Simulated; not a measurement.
## Charge state +1 of Zn_Ga in GaN (P6_3mc)

How does the lattice of GaN (P6_3mc) respond to Zn_Ga at charge +1, and which states lie at the filling edge? The model is a cell of 72 host atoms with 1 Ga taken out and 1 Zn put in.

Calculated with an electronic-structure code; plane-wave PAW DFT, r2SCAN; relaxation and single points of a defect supercell at fixed charge in a uniform background.

## 1. The starting structure

The cell holds 72 atoms: 35 Ga, 36 N and 1 Zn. Its edges and angles: a = 9.550 Å, b = 9.550 Å, c = 10.368 Å, α = 90.0°, β = 90.0°, γ = 120.0°. It derives from GaN (space group P6_3mc). Nearest the centre at fractional (0.444, 0.556, 0.500): Zn34 at 0.00 Å, N11 at 1.95 Å, N43 at 1.95 Å, N35 at 1.95 Å, N40 at 1.95 Å, Ga9 at 3.18 Å, Ga13 at 3.18 Å, Ga41 at 3.18 Å. The cell carries charge +1.

Coordinates:

```xyz
72
Lattice="9.5498 0.0000 0.0000 -4.7749 8.2704 0.0000 0.0000 0.0000 10.3677" Properties=species:S:1:pos:R:3 pbc="T T T"
Ga    1.5916    0.9189    2.5873
Ga    0.0000    1.8379    5.1792
N     1.5916    0.9189    4.5405
N     0.0000    1.8379    1.9486
Ga    1.5916    0.9189    7.7711
Ga    0.0000    1.8379   10.3630
N     1.5916    0.9189    9.7243
N     0.0000    1.8379    7.1324
Ga    0.0000    3.6757    2.5873
Ga   -1.5916    4.5947    5.1792
N     0.0000    3.6757    4.5405
N    -1.5916    4.5947    1.9486
Ga    0.0000    3.6757    7.7711
Ga   -1.5916    4.5947   10.3630
N     0.0000    3.6757    9.7243
N    -1.5916    4.5947    7.1324
Ga   -1.5916    6.4325    2.5873
Ga   -3.1833    7.3515    5.1792
N    -1.5916    6.4325    4.5405
N    -3.1833    7.3515    1.9486
Ga   -1.5916    6.4325    7.7711
Ga   -3.1833    7.3515   10.3630
N    -1.5916    6.4325    9.7243
N    -3.1833    7.3515    7.1324
Ga    4.7749    0.9189    2.5873
Ga    3.1833    1.8379    5.1792
N     4.7749    0.9189    4.5405
N     3.1833    1.8379    1.9486
Ga    4.7749    0.9189    7.7711
Ga    3.1833    1.8379   10.3630
N     4.7749    0.9189    9.7243
N     3.1833    1.8379    7.1324
Ga    3.1833    3.6757    2.5873
Zn    1.5916    4.5947    5.1792
N     3.1833    3.6757    4.5405
N     1.5916    4.5947    1.9486
Ga    3.1833    3.6757    7.7711
Ga    1.5916    4.5947   10.3630
N     3.1833    3.6757    9.7243
N     1.5916    4.5947    7.1324
Ga    1.5916    6.4325    2.5873
Ga    0.0000    7.3515    5.1792
N     1.5916    6.4325    4.5405
N     0.0000    7.3515    1.9486
Ga    1.5916    6.4325    7.7711
Ga    0.0000    7.3515   10.3630
N     1.5916    6.4325    9.7243
N     0.0000    7.3515    7.1324
Ga    7.9582    0.9189    2.5873
Ga    6.3665    1.8379    5.1792
N     7.9582    0.9189    4.5405
N     6.3665    1.8379    1.9486
Ga    7.9582    0.9189    7.7711
Ga    6.3665    1.8379   10.3630
N     7.9582    0.9189    9.7243
N     6.3665    1.8379    7.1324
Ga    6.3665    3.6757    2.5873
Ga    4.7749    4.5947    5.1792
N     6.3665    3.6757    4.5405
N     4.7749    4.5947    1.9486
Ga    6.3665    3.6757    7.7711
Ga    4.7749    4.5947   10.3630
N     6.3665    3.6757    9.7243
N     4.7749    4.5947    7.1324
Ga    4.7749    6.4325    2.5873
Ga    3.1833    7.3515    5.1792
N     4.7749    6.4325    4.5405
N     3.1833    7.3515    1.9486
Ga    4.7749    6.4325    7.7711
Ga    3.1833    7.3515   10.3630
N     4.7749    6.4325    9.7243
N     3.1833    7.3515    7.1324
```

Known beforehand: the electronic dielectric constant, (5.83, 5.83, 6.02), and the static one, (10.10, 10.10, 11.19), computed on the host (DFPT, PBEsol, on the r2SCAN cell), and a cell off the functional's own equilibrium shifts the ionic part.

The cell's shortest repeat is 9.5 Å.

## 2. Relaxation, r2SCAN

Each atom starts 0.05 Å or so off its site in a random direction: a symmetric start keeps its symmetry, and would miss off-centre moves and Jahn–Teller distortions. Forces are taken at one point at (¼, ¼, ¼). The cell holds 1 electron fewer than the neutral one, with a uniform background that keeps it neutral on the whole.

Input file qp1.relax/input.yaml:

```yaml
crystal:
  lattice:
    - [3.18327254, 0.0, 0.0]
    - [-1.59163627, 2.75679489, 0.0]
    - [0.0, 0.0, 5.18383161]
  atoms:
    - { symbol: Ga, position: [0.66666667, 0.33333333, 0.49910624] }
    - { symbol: Ga, position: [0.33333333, 0.66666667, 0.99910624] }
    - { symbol: "N", position: [0.66666667, 0.33333333, 0.87589376] }
    - { symbol: "N", position: [0.33333333, 0.66666667, 0.37589376] }
  supercell: [3, 3, 2]
  defects: [{ substitution: { at: 33, symbol: Zn } }]
total_charge: 1
basis:
  ecutwfc: 500
  xc_grid: 2
hamiltonian:
  xc: r2scan
  pseudopotentials: { kind: paw, paw: { folder: soft_1 } }
kpoints:
  mp_grid: { grid: [1, 1, 1], shift: [0.25, 0.25, 0.25] }
scf:
  occupations: { method: fixed }
  max_iter: 60
output:
  forces: true
  charged_corrections: { epsilon: [5.83, 5.83, 6.02], static_epsilon: [10.1, 10.1, 11.19] }
relax:
  f_tol: 0.02
  max_steps: 80
  random_displacement: { amplitude: 0.05, seed: 9770 }
checkpoint:
  write: "../qp1.relax.run"
  compress: false
  write_wavefunctions: true
  write_every: 100000
```

Run with:

```sh
$ dft run input.yaml --threads 4 --pin off --max-ram 15073MiB --backend cpu --events-out ev --progress --plain --runs-dir out
```

Numbers of over 12 decimals in the logs are rounded to 6 here.

Log:

```text
[... repeated set-up lines and file paths are left out, and long positions are rounded to six places ...]
Engine: dft, aarch64-unknown-linux-gnu
Pseudopotentials: kind: paw
Pseudopotential: Ga, paw, valence charge 13, recommended cutoff 500 eV (meta_gga), soft_1/Ga.paw
Pseudopotential: N, paw, valence charge 5, recommended cutoff 500 eV (meta_gga), soft_1/N.paw
Pseudopotential: Zn, paw, valence charge 12, recommended cutoff 500 eV (meta_gga), soft_1/Zn.paw
Functional definition: r2SCAN
  parameter k0 = 0.174
  parameter k1 = 0.065
  parameter a1 = 4.9479
  exchange = r2scan_x(k0 = k0, k1 = k1, a1 = a1)
  correlation = r2scan_c
Crystal: 72 atoms, lattice volume = 818.845 Å³
Basis set: ecut = 500 eV, 20899 PW (Γ), exchange–correlation on 144×144×160 points (8 copies of the dense FFT grid, shifted against one another)
Bands: 395, of which v1, the nominal top of the filled ones, is band 323 counted from 1 (322 counted from 0)
Symmetry: 1 space group operations
k-points: 1
Non-local potential: Ga, projectors of the file, l = 0: 2, l = 1: 2, l = 2: 3, l = 3: 1
Non-local potential: N, projectors of the file, l = 0: 2, l = 1: 2, l = 2: 1
Non-local potential: Zn, projectors of the file, l = 0: 2, l = 1: 2, l = 2: 3, l = 3: 1
PAW form: soft (Blöchl's): semilocal exchange-correlation on the pseudo side does not see the compensation charge
PAW frozen core: Ga, regenerated for the run's functional (the file was generated under x = pbe(κ = 0.804, μ = 0.219515), c = pbe(β = 0.066725))
PAW frozen core: N, regenerated for the run's functional (the file was generated under x = pbe(κ = 0.804, μ = 0.219515), c = pbe(β = 0.066725))
PAW frozen core: Zn, regenerated for the run's functional (the file was generated under x = pbe(κ = 0.804, μ = 0.219515), c = pbe(β = 0.066725))
PAW one-centre angular grid: Ga, 590 points (default); XC on 160 Gauss nodes
PAW one-centre angular grid: N, 302 points (default); XC on 160 Gauss nodes
PAW one-centre angular grid: Zn, 590 points (default); XC on 160 Gauss nodes
Initial density: superposition of atomic densities (chi_scale 0.1, normalization cell, long waves kept (reshape's long-wave potential 0.04 eV rms))
Initial wavefunctions: pseudopotential atomic-orbital guess
Functional: x = r2scan, c = r2scan; τ floored in thin density (d = 2e-4 eV/Å³)
SCF iter   1: F=—  HF=-149909.741209 eV  |F-HF|=—  |Δ(HF+E_count)|=         —  Δρ=1.18e-1  dr2=8.85e1  dr2_τ=9.79e0  ethr=3.10e-3  ⟨swp⟩=5.0  Hψ=1034  notcnv=0  defer=67
preconditioner: auto → Resta (q_TF=auto, 2.623 Å⁻¹)  ε∞=4.4  [insulator: Δε(μ)=0.034 eV  Ē_g=17.843 eV  n_scr=236 (ndim 8)  ℏωp=33.0 eV  f_vac=0.000  ε∞_Penn≈4.4]
SCF iter   2: F=—  HF=-149891.100775 eV  |F-HF|=—  |Δ(HF+E_count)|=    1.86e1  Δρ=5.36e-2  dr2=1.42e1  dr2_τ=1.44e0  ethr=3.10e-3  ⟨swp⟩=3.0  Hψ=759  notcnv=0  defer=70
SCF iter   3: F=—  HF=-149892.694441 eV  |F-HF|=—  |Δ(HF+E_count)|=    1.59e0  Δρ=3.17e-2  dr2=1.06e1  dr2_τ=8.07e-1  ethr=2.20e-3  ⟨swp⟩=4.0  Hψ=622  notcnv=0  defer=70
SCF iter   4: F=—  HF=-149892.011452 eV  |F-HF|=—  |Δ(HF+E_count)|=   6.83e-1  Δρ=1.59e-2  dr2=2.62e0  dr2_τ=2.27e-1  ethr=1.65e-3  ⟨swp⟩=2.0  Hψ=743  notcnv=0  defer=68
SCF iter   5: F=—  HF=-149891.737775 eV  |F-HF|=—  |Δ(HF+E_count)|=   2.74e-1  Δρ=8.07e-3  dr2=7.08e-1  dr2_τ=2.02e-2  ethr=4.06e-4  ⟨swp⟩=2.0  Hψ=621  notcnv=0  defer=70
SCF iter   6: F=—  HF=-149891.702446 eV  |F-HF|=—  |Δ(HF+E_count)|=   3.53e-2  Δρ=6.29e-3  dr2=3.63e-1  dr2_τ=1.65e-2  ethr=1.10e-4  ⟨swp⟩=2.0  Hψ=622  notcnv=0  defer=70
SCF iter   7: F=—  HF=-149891.760217 eV  |F-HF|=—  |Δ(HF+E_count)|=   5.78e-2  Δρ=1.09e-2  dr2=1.01e0  dr2_τ=3.57e-2  ethr=5.61e-5  ⟨swp⟩=2.0  Hψ=527  notcnv=0  defer=70  recentre
SCF iter   8: F=—  HF=-149891.687714 eV  |F-HF|=—  |Δ(HF+E_count)|=   7.25e-2  Δρ=1.77e-3  dr2=2.03e-2  dr2_τ=1.22e-3  ethr=5.61e-5  ⟨swp⟩=2.0  Hψ=431  notcnv=0  defer=70
SCF iter   9: F=—  HF=-149891.688179 eV  |F-HF|=—  |Δ(HF+E_count)|=   4.65e-4  Δρ=2.41e-3  dr2=4.57e-2  dr2_τ=1.77e-3  ethr=3.15e-6  ⟨swp⟩=2.0  Hψ=622  notcnv=0  defer=70
SCF iter  10: F=—  HF=-149891.689186 eV  |F-HF|=—  |Δ(HF+E_count)|=   1.01e-3  Δρ=2.94e-3  dr2=7.28e-2  dr2_τ=2.88e-3  ethr=3.15e-6  ⟨swp⟩=2.0  Hψ=621  notcnv=0  defer=70
SCF iter  11: F=—  HF=-149891.687367 eV  |F-HF|=—  |Δ(HF+E_count)|=   1.82e-3  Δρ=8.04e-4  dr2=5.24e-3  dr2_τ=1.79e-4  ethr=3.15e-6  ⟨swp⟩=2.0  Hψ=331  notcnv=0  defer=67
SCF iter  12: F=—  HF=-149891.687787 eV  |F-HF|=—  |Δ(HF+E_count)|=   4.20e-4  Δρ=3.15e-4  dr2=6.75e-4  dr2_τ=1.20e-5  ethr=8.11e-7  ⟨swp⟩=1.0  Hψ=395  notcnv=0  defer=65
SCF iter  13: F=—  HF=-149891.687805 eV  |F-HF|=—  |Δ(HF+E_count)|=   1.81e-5  Δρ=4.15e-4  dr2=1.06e-3  dr2_τ=3.76e-5  ethr=1.05e-7  ⟨swp⟩=1.0  Hψ=330  notcnv=0  defer=65
SCF iter  14: F=—  HF=-149891.687783 eV  |F-HF|=—  |Δ(HF+E_count)|=   2.17e-5  Δρ=8.63e-5  dr2=5.99e-5  dr2_τ=4.24e-6  ethr=1.05e-7  ⟨swp⟩=1.0  Hψ=330  notcnv=0  defer=65
SCF iter  15: F=—  HF=-149891.687783 eV  |F-HF|=—  |Δ(HF+E_count)|=   2.20e-7  Δρ=3.60e-5  dr2=1.05e-5  dr2_τ=5.95e-7  ethr=9.27e-9  ⟨swp⟩=1.0  Hψ=330  notcnv=0  defer=65
SCF iter  16: F=—  HF=-149891.687784 eV  |F-HF|=—  |Δ(HF+E_count)|=   7.14e-7  Δρ=6.07e-5  dr2=3.25e-5  dr2_τ=1.43e-6  ethr=1.55e-9  ⟨swp⟩=3.0  Hψ=1010  notcnv=0  recentre
SCF iter  17: F=-149891.687781 eV  HF=-149891.687784 eV  |F-HF|=2.59e-6  |Δ(HF+E_count)|=   4.11e-7  Δρ=1.97e-5  dr2=3.50e-6  dr2_τ=6.72e-8  ethr=1.55e-9  ⟨swp⟩=2.0  Hψ=1017  notcnv=0
SCF 1 converged in 17 iterations: F = -149891.687781 eV  dr2 = 3.50e-6
  greatest PAW one-centre occupation: 0.994 electrons in one spin orbital (limit 2), on the Ga atom at site 1 (counted from 0), in its partial waves of l = 2
relax step   1: F+E_penalty+E_count = -149891.68778115 eV  Δ(F+E_penalty+E_count) = +0.000e0 eV  max|allowed force component| = 1.602e0 eV/Å  Δτ_max = 0.0000 Å  (17 SCF iters, dr2 threshold 1.00e-5 eV, accepted)
[... the SCF cycles and remarks between the steps are left out from here to the last step ...]
relax step   2: F+E_penalty+E_count = -149892.98052765 eV  Δ(F+E_penalty+E_count) = -1.293e0 eV  max|allowed force component| = 8.539e-1 eV/Å  Δτ_max = 0.0570 Å  (12 SCF iters, dr2 threshold 1.00e-4 eV, accepted)
relax step   3: F+E_penalty+E_count = -149893.26078350 eV  Δ(F+E_penalty+E_count) = -2.803e-1 eV  max|allowed force component| = 1.060e0 eV/Å  Δτ_max = 0.2000 Å  (9 SCF iters, dr2 threshold 4.56e-5 eV, accepted)
relax step   4: F+E_penalty+E_count = -149893.47311402 eV  Δ(F+E_penalty+E_count) = -2.123e-1 eV  max|allowed force component| = 1.659e-1 eV/Å  Δτ_max = 0.1524 Å  (8 SCF iters, dr2 threshold 1.00e-4 eV, accepted)
relax step   5: F+E_penalty+E_count = -149893.47960724 eV  Δ(F+E_penalty+E_count) = -6.493e-3 eV  max|allowed force component| = 2.783e-2 eV/Å  Δτ_max = 0.0132 Å  (8 SCF iters, dr2 threshold 1.72e-6 eV, accepted)
SCF iter   1: F=—  HF=-149893.479176 eV  |F-HF|=—  |Δ(HF+E_count)|=         —  Δρ=4.75e-4  dr2=9.66e-4  dr2_τ=8.43e-4  ethr=7.34e-7  ⟨swp⟩=4.0  Hψ=893  notcnv=0  defer=70
SCF iter   2: F=—  HF=-149893.479614 eV  |F-HF|=—  |Δ(HF+E_count)|=   4.37e-4  Δρ=2.93e-4  dr2=5.00e-4  dr2_τ=4.02e-5  ethr=1.49e-7  ⟨swp⟩=2.0  Hψ=752  notcnv=0  defer=66
SCF iter   3: F=—  HF=-149893.479616 eV  |F-HF|=—  |Δ(HF+E_count)|=   2.77e-6  Δρ=2.23e-4  dr2=3.28e-4  dr2_τ=2.54e-5  ethr=7.74e-8  ⟨swp⟩=2.0  Hψ=620  notcnv=0  defer=65
SCF iter   4: F=—  HF=-149893.479619 eV  |F-HF|=—  |Δ(HF+E_count)|=   2.92e-6  Δρ=5.11e-5  dr2=1.97e-5  dr2_τ=1.76e-6  ethr=5.08e-8  ⟨swp⟩=2.0  Hψ=341  notcnv=0  defer=65
SCF iter   5: F=—  HF=-149893.480110 eV  |F-HF|=—  |Δ(HF+E_count)|=   4.91e-4  Δρ=2.75e-5  dr2=1.01e-5  dr2_τ=6.38e-7  ethr=3.05e-9  ⟨swp⟩=2.0  Hψ=621  notcnv=0  defer=65
SCF iter   6: F=—  HF=-149893.480111 eV  |F-HF|=—  |Δ(HF+E_count)|=   6.69e-7  Δρ=1.26e-5  dr2=1.63e-6  dr2_τ=1.37e-7  ethr=1.57e-9  ⟨swp⟩=2.0  Hψ=423  notcnv=0  defer=65
SCF iter   7: F=—  HF=-149893.480111 eV  |F-HF|=—  |Δ(HF+E_count)|=   1.97e-7  Δρ=5.64e-6  dr2=2.92e-7  dr2_τ=1.94e-8  ethr=2.52e-10  ⟨swp⟩=2.0  Hψ=620  notcnv=0  defer=65
SCF iter   8: F=-149893.480111 eV  HF=-149893.480111 eV  |F-HF|=8.70e-9  |Δ(HF+E_count)|=   1.45e-8  Δρ=2.04e-6  dr2=3.48e-8  dr2_τ=1.96e-9  ethr=1.55e-11  ⟨swp⟩=4.0  Hψ=1057  notcnv=0
SCF 6 converged in 8 iterations: F = -149893.480111 eV  dr2 = 3.48e-8
relax step   6: F+E_penalty+E_count = -149893.48011089 eV  Δ(F+E_penalty+E_count) = -5.037e-4 eV  max|allowed force component| = 6.405e-3 eV/Å  Δτ_max = 0.0028 Å  (8 SCF iters, accepted)
NSCF: frozen V_eff on 1 k-points
the band table was solved once a step of the walk had ended and its energy, with any forces and stress, was formed, with the checks that follow a solve (1475 applications of the Hamiltonian). They found nothing against the state; [...]
iter 1 solved again at ethr=5.38e-12 eV; its pass at ethr=3.10e-3 eV (dr2=3.48e-8 eV) is discarded
SCF iter   1: F=—  HF=-149893.480111 eV  |F-HF|=—  |Δ(HF+E_count)|=         —  Δρ=2.04e-6  dr2=3.48e-8  dr2_τ=1.96e-9  ethr=5.38e-12  ⟨swp⟩=2.0  Hψ=1415  notcnv=0
SCF iter   2: F=-149893.480111 eV  HF=-149893.480111 eV  |F-HF|=8.73e-11  |Δ(HF+E_count)|=   1.32e-8  Δρ=1.38e-6  dr2=1.84e-8  dr2_τ=1.01e-9  ethr=5.38e-12  ⟨swp⟩=3.0  Hψ=834  notcnv=0
SCF 7 converged in 2 iterations: F = -149893.480111 eV  dr2 = 1.84e-8
NSCF: frozen V_eff on 1 k-points
the band table was solved once a step of the walk had ended and its energy, with any forces and stress, was formed, with the checks that follow a solve (1117 applications of the Hamiltonian). They found nothing against the state; [...]
SCF converged after 2 iterations
Free energy (F): -149893.480111 eV
Harris-Foulkes:  -149893.480111 eV  (|F-HF|=8.73e-11)
Internal energy: -149893.480111 eV  (E = F + TS)
E sigma→0 (E₀):  -149893.480111 eV
Fermi energy:    9.136334 eV
--- Per-component energies (eV) ---
  E_band       = -509.321689
  E_kinetic    = 8669.832898
  E_local      = -51602.856352  (includes V_loc(G=0)·N_el)
  E_nonlocal   = -996.116369
  E_hartree    = 32219.520332
  E_xc         = -4172.143444
  E_vxc        = -5019.198158  (∫ρ·V_xc dr)
  E_paw        = -76990.473691  (= ΣΔE_a)
  E_vpaw       = -16273.881671  (= ΣTr[D̂ρ^β])
  E_aug_tail   = 0.000903  (compensation charges beyond the density's cutoff)
  E_vtau       = 273.856785  (kinetic-family band-sum trace: ∫τ·v_τ [+ j·A + Jᵃ·Aᵃ] dr)
  E_ewald      = -56997.140152
  E_core_change = -24.104237  (= ΣΔE_core)
  E_smearing   = -0.000000  (= −TS)
  E_closure    = -0.000000  (closes the sum)
  E_deformation_potential = 18.011644  (in the stress; not in F)
  Σ components = -149893.480111   (vs F -149893.480111, Δ=0.00e0)
--- Forces (eV/Å), atoms counted from 1 ---
  atom   1  Ga     0.00031837    -0.00112947    -0.00048664
  atom   2  Ga     0.00052627    -0.00169666     0.00165372
  [... 6 atoms left out ...]
  atom   9  Ga    -0.00018338    -0.00133484    -0.00235061
  [... 1 atom left out ...]
  atom  11  N      0.00257685     0.00090480    -0.00151756
  [... 1 atom left out ...]
  atom  13  Ga    -0.00457133    -0.00051609     0.00082354
  [... 19 atoms left out ...]
  atom  33  Ga    -0.00044050     0.00216874    -0.00022367
  atom  34  Zn    -0.00550815     0.00593135    -0.00468877
  atom  35  N      0.00455694    -0.00499852     0.00568458
  [... 4 atoms left out ...]
  atom  40  N      0.00602882    -0.00483957    -0.00235477
  atom  41  Ga     0.00193415    -0.00051599    -0.00112689
  [... 1 atom left out ...]
  atom  43  N      0.00270488    -0.00639882    -0.00160272
  [... 1 atom left out ...]
  atom  45  Ga    -0.00248472     0.00465074     0.00327531
  [... 27 atoms left out ...]
  max |Σ_I F_I| component: 3.32e-3 eV/Å
--- Charged-cell corrections in eV (Makov–Payne, q = +1.000 e, ε = [10.100, 10.100, 11.190]) ---
  F (periodic)     = -149893.480111  (uncorrected; the corrections below are reported, never added to it)
  E_corr1          = +0.209877  (monopole, q²α_M/2ε̄L, of the cell on which ε is isotropic)
  F Makov-Payne    = -149893.270234  (F + E_corr1; no measured alignment; for a localised charge, not one spread in a band: unchecked)
  no potential alignment in this run, which stands beside a crystal: run the host's input off dft write-host-input, and read the two finished runs by dft place-levels (neither reads a slab, a wire or a sheet, whose cell leaves a vacuum)
--- Band table (eV) ---
  k-point 0: bands = ["-7.1795", "-6.9904", "-6.9408", "-6.8903", [... 387 left out ...] "18.4771", "18.4969", "18.6041", "18.7258"]
--- Relaxed structure (6 steps of the walk, 6 accepted, 0 SCFs on fresh bases) ---
  F+E_penalty+E_count = -149893.48011089 eV   max|allowed force component| = 6.405e-3 eV/Å
  atoms:
    - { symbol: Ga, position: [0.221835, 0.110395, 0.248766] }
    - { symbol: Ga, position: [0.109350, 0.222826, 0.499235] }
    [... 6 atoms left out ...]
    - { symbol: Ga, position: [0.221952, 0.442899, 0.249525] }
    [... 1 atom left out ...]
    - { symbol: N, position: [0.214928, 0.440084, 0.435173] }
    [... 1 atom left out ...]
    - { symbol: Ga, position: [0.222728, 0.443905, 0.749827] }
    [... 19 atoms left out ...]
    - { symbol: Ga, position: [0.555954, 0.443506, 0.247844] }
    - { symbol: Zn, position: [0.442335, 0.556511, 0.500917] }
    - { symbol: N, position: [0.557540, 0.441431, 0.433611] }
    [... 4 atoms left out ...]
    - { symbol: N, position: [0.443391, 0.556428, 0.691993] }
    - { symbol: Ga, position: [0.556683, 0.777517, 0.249426] }
    [... 1 atom left out ...]
    - { symbol: N, position: [0.559043, 0.784428, 0.435114] }
    [... 1 atom left out ...]
    - { symbol: Ga, position: [0.555820, 0.777005, 0.749739] }
    [... 27 atoms left out ...]
```

It took 3.4 min on 4 threads of Arm Neoverse V2, shared host; peak memory 2.8 GiB; 13 min of CPU time.

Relaxation path:

```tsv
step	energy less that of the first step (eV)	largest force component (eV/Å)
1	0.0000	1.6024
2	-1.2927	0.8539
3	-1.5730	1.0604
4	-1.7853	0.1659
5	-1.7918	0.0278
6	-1.7923	0.0064
```

The atoms that moved most (Å, from the sites as typed, ahead of the random displacement, the mean shift of all atoms taken out):

```tsv
atom	dx	dy	dz	length
N35	0.039	-0.025	-0.038	0.060
N43	0.008	0.055	-0.023	0.060
N11	-0.043	-0.036	-0.022	0.060
N40	-0.008	0.007	0.049	0.050
Zn34	-0.019	0.008	0.021	0.029
Ga26	-0.023	0.005	0.004	0.024
Ga58	-0.018	0.015	0.003	0.024
Ga33	0.014	-0.008	-0.011	0.020
```

The largest force component ends at 0.0064 eV/Å, within the tolerance of 0.02 eV/Å. The energy fell by 1.79 eV, counted from the randomly displaced start.

Neighbours of Zn34 at the end:

```tsv
atom	distance (Å)
N40	1.981
N11	2.001
N43	2.005
N35	2.028
Ga13	3.156
Ga42	3.159
Ga10	3.159
Ga45	3.159
Ga37	3.173
Ga9	3.181
Ga2	3.183
Ga26	3.184
Ga58	3.184
Ga41	3.184
Ga66	3.186
```

[end of part 1 of 2]

[Logs are printed without paths, hosts, clocks, repeated set-up lines and the standing remarks that a program may print on its own settings, such as how far it seeks lower states.]

[Hosts, paths, dates, database ids (printed as entryN), source tags and the programs' standing remarks are cut or masked in the printed files.]

[A defect's name tells the site on which it was built; relaxed atoms can leave that site.]

[For some hosts the program warned that the k-mesh of the response run may be too coarse for force constants and the static dielectric constant; such warnings are not shown here.]
